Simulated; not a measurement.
# V_Al-H in Al2O3 (R-3c): charge-transition levels and formation energies, part 2 of 2

Aim: at which Fermi levels does V_Al-H in Al2O3 (R-3c) change its charge? The model is a cell of 80 host atoms with 1 Al taken out and 1 H put in.

Place-levels on PBEsol runs: charge-transition levels and formation energies with image-charge correction and potential alignment at the atomic sites; PAW set soft_1.

So far: The starting structure; What was run first; Levels against the band edges, PBEsol.

### Step 3. Levels against the band edges, PBEsol (continued)

Levels between the charges placed, in eV above the valence top:

```tsv
	gap (eV)	(+1/0)	(0/−1)	(−1/−2)
PBEsol	6.04	-0.01	0.56	1.17
```

Corrections by state:

```tsv
charge	moment (μB)	image terms and alignment (eV)	band filling (eV)	ε used	over the lowest of its charge, as the program ranks them, band filling apart (eV)
+1	1.0	-0.105	-	principal values (9.66, 9.66, 11.75)	0.000
0	2.0	0.000	-	-	0.000
−1	1.0	0.489	-	principal values (9.66, 9.66, 11.75)	0.000
−2	0.0	1.382	-	principal values (9.66, 9.66, 11.75)	0.000
0	0.0	0.000	-	-	0.148
−2	2.0	1.244	-	principal values (9.66, 9.66, 11.75)	6.370
```

The charged structures listed were also run neutral, and place-levels reads from each pair, by the potential or the spins, how wide the charge is by which they differ; that can be the carrier of either run.

```tsv
charge	rms radius (Å)	spread where it is widest against the cell (Å)	wide from (Å)	reading
+1	3.4	2.13	1.36	wide
−1	4.1	2.68	1.36	wide
−2	3.9	2.51	1.36	wide
```

The neutral runs of these pairs need not share the spin of the lowest neutral state, and very wide values only mean spread over the cell.

From the program's caveats on the states, each cut to its opening words:

- charge +1 (1 μB): it parts from the run at its places by a charge that spreads by about 2.1 Å along one vector (1.4 Å or more is wide), by its potential at epsilon [3.29, 3.29, [...]
- charge +1 (1 μB), −1 (1 μB), 0, −2 (2 μB): its displacements don't fall off away from the defect: farther atoms stand 0.013 Å off the host's places
- charge 0 (2 μB): its displacements don't fall off away from the defect: farther atoms stand 0.011 Å off the host's places
- charge −1 (1 μB): it parts from the run at its places by a charge that spreads by about 2.7 Å along one vector (1.4 Å or more is wide), by its potential at epsilon [3.29, 3.29, [...]
- charge −2: it parts from the run at its places by a charge that spreads by about 2.5 Å along one vector (1.4 Å or more is wide), by its potential at epsilon [3.29, 3.29, [...]
- charge −2: its displacements don't fall off away from the defect: farther atoms stand 0.017 Å off the host's places
- charge −2 (2 μB): it parts from the run at its places by a charge that spreads by about 3.1 Å along one vector (1.4 Å or more is wide), by its potential at epsilon [3.29, 3.29, [...]
- charge −2 (2 μB): its moments are held at its close (magnetization.spin_locking), by a field of 3.409 eV a Bohr magneton, and its energy and levels are of the state that this [...]

The host's formation energy from the elements is -3.093 eV per atom; it sets how far the chemical potentials can move.

Limit set by the element alone; other compounds of these elements are not counted. Chemical potentials from the elements' reference states: Al 0.00 eV, O -5.15 eV, H 0.00 eV. Formation energies (Al-rich), with the Fermi level at the valence top and at the conduction bottom (gap 6.04 eV):

```tsv
charge	at valence top (eV)	at conduction bottom (eV)	correction included (eV)
+1	9.32	15.36	-0.10
0	9.31	9.31	0.00
−1	9.87	3.83	0.49
−2	11.03	-1.04	1.38
```

(Fermi level (eV), lowest formation energy (eV)): (0.00, 9.31), (0.55, 9.31), (1.10, 8.77), (1.65, 7.74), (2.19, 6.64), (2.74, 5.55), (3.30, 4.44), (3.84, 3.34), (4.39, 2.25), (4.94, 1.15), (5.49, 0.05), (6.04, -1.04)

Limit set by the element alone; other compounds of these elements are not counted. Chemical potentials from the elements' reference states: O 0.00 eV, Al -7.73 eV, H 0.00 eV. Formation energy by charge state (O-rich; gap 6.04 eV):

```tsv
charge	at valence top (eV)	at conduction bottom (eV)	correction included (eV)
+1	1.59	7.63	-0.10
0	1.57	1.57	0.00
−1	2.13	-3.91	0.49
−2	3.30	-8.78	1.38
```

| Fermi level (eV) | lowest formation energy (eV) |
| --- | --- |
| 0.00 | 1.57 |
| 0.55 | 1.57 |
| 1.10 | 1.04 |
| 1.65 | 0.01 |
| 2.19 | -1.09 |
| 2.74 | -2.19 |
| 3.30 | -3.29 |
| 3.84 | -4.39 |
| 4.39 | -5.49 |
| 4.94 | -6.58 |
| 5.49 | -7.68 |
| 6.04 | -8.78 |

### Step 4. Effect of the sampling

The relaxations' own energies give the levels at their sampling, for comparison.

The input, levels.relax_mesh.yaml:

```yaml
host:
  run: host.relax.run
states: [qm2.relax.run, qm2_M2.relax.run, qm1_M1.relax.run, q0.relax.run, q0_M2.relax.run, qp1_M1.relax.run]
chemical_potentials:
  Al:
    energy: -524.554572
    dataset: <sha256 of the dataset>
  H:
    energy: -15.609228
    dataset: "<sha256 of the dataset>"
```

Launch:

```bash
> dft place-levels levels.relax_mesh.yaml -- --threads 4 --pin off --max-ram 7536MiB
```

Output:

```text
(+1/0) 0.007 eV beneath the valence edge, in the valence band
(0/-1) 0.567 eV above the valence edge, 5.469 eV under the conduction edge
(-1/-2) 1.194 eV above the valence edge, 4.842 eV under the conduction edge
formation energy of charge +1: +9.268 eV with the Fermi level at the valence edge
formation energy of charge 0: +9.261 eV with the Fermi level at the valence edge
formation energy of charge -1: +9.828 eV with the Fermi level at the valence edge
formation energy of charge -2: +11.023 eV with the Fermi level at the valence edge
  edges by pbesol, gap 6.036 eV; the host is sampled to repeats of 9.55 Å
[... the lines on each state left out ...]
```

Wall time 0.32 s (4 threads of Intel Xeon Platinum 8259CL at 2.50GHz (Skylake/Cascade Lake), shared host).

Levels between neighbouring charges, in eV above the valence top:

```tsv
	gap (eV)	(+1/0)	(0/−1)	(−1/−2)
one point at (¼, ¼, ¼)	6.04	-0.01	0.57	1.19
a 2×2×2 shifted mesh	6.04	-0.01	0.56	1.17
```

Going from one point at (¼, ¼, ¼) to a 2×2×2 shifted mesh moves the levels that carry no band-filling term by up to 0.03 eV and formation energies against the elements by up to 0.05 eV.

### Step 5. Summary of results

| Item | Value |
| --- | --- |
| gap of the host | 6.04 eV (PBEsol) |
| level (plus 1/0) | 0.01 eV below the valence top |
| level (0/minus 1) | 0.56 eV above the valence top |
| level (minus 1/minus 2) | 1.17 eV above the valence top |
| lowest of the charges placed, just above the valence top (0.02 eV) | 0 |
| lowest of the charges placed, just below the conduction bottom (0.02 eV) | −2 |
| lowest formation energy at mid-gap of the charges run, Al-rich | 4.99 eV |
| lowest formation energy at mid-gap of the charges run, O-rich | -2.74 eV |

Of the charges placed (−2, −1, 0 and +1), the lowest changes at 0.56 eV (0/−1) and 1.17 eV (−1/−2) above the valence top, in a gap of 6.04 eV. (+1/0) lies 0.01 eV from a band edge, less than the doubt on such levels. Charges below −2 were not placed, so these runs say nothing of levels that involve them. States placed: +1 at 1 μB; 0 at 2 μB and 0 μB; −1 at 1 μB; −2 at 0 μB and 2 μB. Other spin states or structures, where not listed, weren't placed. H is taken at its element; compounds, which aren't counted here, bound the chemical potentials and would shift these formation energies. Going from one point at (¼, ¼, ¼) to a 2×2×2 shifted mesh moves the levels that carry no band-filling term by up to 0.03 eV and formation energies against the elements by up to 0.05 eV. Keep in mind: PBEsol makes the gap too small and tends to spread out bound carriers; where a gas molecule sets a chemical potential or the host's formation energy, its binding is uncorrected; force components of up to 0.14 eV/Å remain in a run at the final settings.

Computed beside measured:

| quantity | measured | PBEsol |
| --- | --- | --- |
| band gap (least gap of the host; the measured gap is an optical one, which needn't be the least gap) (eV) | 8.7 | 6.04 (-2.66 eV) |

Measured values from pmc:5906618 (2018).

How well it matches: The band gap is off by -2.66 eV: a clear miss. Local and semilocal functionals usually give gaps below the measured ones. An optical gap can lie under the band gap by the exciton's binding. Zero-point and thermal motion shift the measured gap.

[Logs are printed without paths, hosts, clocks, repeated set-up lines and the standing remarks that a program may print on its own settings, such as how far it seeks lower states.]

[Hosts, paths, dates, database ids (printed as entryN), source tags and the programs' standing remarks are cut or masked in the printed files.]

[Where a table of states has a column of steps, it counts the stored structures, which are thinned; the runs took as many ionic steps or more.]

[A defect's name tells the site on which it was built; relaxed atoms can leave that site.]

[For some hosts the program warned that the k-mesh of the response run may be too coarse for force constants and the static dielectric constant; such warnings are not shown here.]
